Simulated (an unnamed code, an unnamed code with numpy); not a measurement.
Entries from a set of simulations; values are calculated unless marked as measured.

```cif
data_gap
_symmetry_space_group_name_H-M 'F-43m'
_symmetry_Int_Tables_number 216
_cell_length_a 5.4505
_cell_length_b 5.4505
_cell_length_c 5.4505
_cell_angle_alpha 90.000
_cell_angle_beta 90.000
_cell_angle_gamma 90.000
_cell_volume 161.92
loop_
_atom_site_label
_atom_site_type_symbol
_atom_site_symmetry_multiplicity
_atom_site_Wyckoff_symbol
_atom_site_fract_x
_atom_site_fract_y
_atom_site_fract_z
_atom_site_occupancy
Ga1 Ga 4 a 0.00000 0.00000 0.00000 1
P1 P 4 c 0.25000 0.25000 0.25000 1
_calc_subject 'GaP: band edges, effective masses and transport'
_calc_method 'DFT LDA, scalar-relativistic, plane waves, norm-conserving pseudopotentials'
_calc_program 'unnamed code and the unnamed code with numpy post-processing'
_calc_settings_of_one_run 'cutoff 1088.46 eV, 8×8×8 k-mesh, Gaussian occupations, smearing width 0.01 eV'
_calc_cost '6 runs, 27 s in all on 4 threads of Arm Neoverse V2, shared host (the runs of this entry)'
_calc_notes 'The valence top is 3-fold degenerate, so holes have several branches whose masses depend on direction. Spin–orbit coupling, left out here, would split a branch off, which lowers the hole density of states and the p-type Seebeck coefficient. At 300 K and 1e18 cm⁻³ the holes give a Lorenz number of 2.21e-8 V²/K², against 1.86e-8 for one parabolic band: non-parabolic or further bands raise it, and so does an edge that the interpolation resolves poorly, so the value is rough. Semilocal functionals usually give gaps that are too small, and light masses that are too light along with them. Spin–orbit coupling is left out, which can shift and split bands of the heavier elements. The cell is held at the given size, where this functional leaves a pressure of -2.9 GPa; gaps, masses and elastic constants belong to that cell.'
_calc_gap '1.448 eV, indirect'
_calc_valence_band_maximum 'Γ'
_calc_conduction_band_minimum 'Γ–X at 0.85'
_calc_electron_masses_m '0.224, 0.224, 1.05'
_calc_electron_valleys '6'
_calc_hole_masses_along_100_from_the_top_branch_down_m '0.373, 0.373, 0.0974'
_calc_hole_masses_along_111_from_the_top_branch_down_m '0.879, 0.879, 0.0749'
_calc_seebeck_coefficient_at_300_k_n_type_1e19_cm_minus3_x_y_z '-350, -350, -350 µV/K'
_calc_seebeck_coefficient_at_300_k_p_type_1e19_cm_minus3_x_y_z '351, 351, 351 µV/K'
```

[Launcher and loader lines and one remark on files are left out of these logs.]

[Logs are printed without paths, hosts, clocks, repeated set-up lines and the standing remarks that a program may print on its own settings, such as how far it seeks lower states.]

[Hosts, paths, dates, database ids (printed as entryN), source tags and the programs' standing remarks are cut or masked in the printed files.]
